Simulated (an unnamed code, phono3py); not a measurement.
# Calculated records

```cif
data_bao
_symmetry_space_group_name_H-M 'Fm-3m'
_symmetry_Int_Tables_number 225
_cell_length_a 5.4340
_cell_length_b 5.4340
_cell_length_c 5.4340
_cell_angle_alpha 90.000
_cell_angle_beta 90.000
_cell_angle_gamma 90.000
_cell_volume 160.46
loop_
_atom_site_label
_atom_site_type_symbol
_atom_site_symmetry_multiplicity
_atom_site_Wyckoff_symbol
_atom_site_fract_x
_atom_site_fract_y
_atom_site_fract_z
_atom_site_occupancy
Ba1 Ba 4 a 0.00000 0.00000 0.00000 1
O1 O 4 b 0.50000 0.00000 0.00000 1
_calc_subject 'Scattering channels in BaO (Fm-3m), one at a time'
_calc_method 'DFT LDA, scalar-relativistic, plane waves, PAW; phono3py on the unnamed code's force constants (and 1 further level or step)'
_calc_program 'phono3py 4.10.0 and the unnamed code'
_calc_settings_of_one_run 'third order supercell 3×3×3, 6×6×6 supercell, pair cutoff 4.856 Å, dipole term on, q-mesh of the transport sums 19×19×19, isotopes natural, solver RTA, delta function tetrahedron'
_calc_cost '20 runs, 35 min in all on 16 threads of Arm Neoverse N1, shared host (the runs of this entry)'
_calc_notes 'The database entry behind the starting cell differs from later determinations by our own check (about 0.7 % short). The last step of the mesh series (29 to 37) moves κ at 300 K by -0.5 %, while the coarsest mesh gives 79 % of the densest value. A measured thermal conductivity near room temperature is 2.3 W/m/K (arXiv:1611.05714); the calculated 3.34 W/m/K differs by +45 %. The relaxed cell is 4 % smaller in volume than the database cell, which stiffens most phonons and usually raises κ; no run here tested that. Four-phonon, defect and boundary scattering, which are left out, would lower the calculated value; thermal expansion is left out too.'
_calc_kappa_at_300_k_rta_natural_isotopes_mesh_19x19x19 '3.06 W/m/K'
_calc_kappa_at_300_k_rta_pure_mesh_19x19x19 '3.07 W/m/K'
_calc_kappa_at_300_k_lbte_mesh_19x19x19 '3.34 W/m/K'
_calc_kappa_at_300_k_with_coherences_mesh_19x19x19 '3.27 W/m/K'
_calc_kappa_at_300_k_no_dipole_term_mesh_19x19x19 '3.34 W/m/K'
```

[Logs are printed without paths, hosts, clocks, repeated set-up lines and the standing remarks that a program may print on its own settings, such as how far it seeks lower states.]

[Hosts, paths, dates, database ids (printed as entryN), source tags and the programs' standing remarks are cut or masked in the printed files.]

[A step with changed settings may run another functional than the one named; its input shows which.]

[Pressures of single members of a volume series are the stress at the run's cutoff; with an incomplete basis they can lie off −dE/dV of the same runs, and they are not shown converged.]
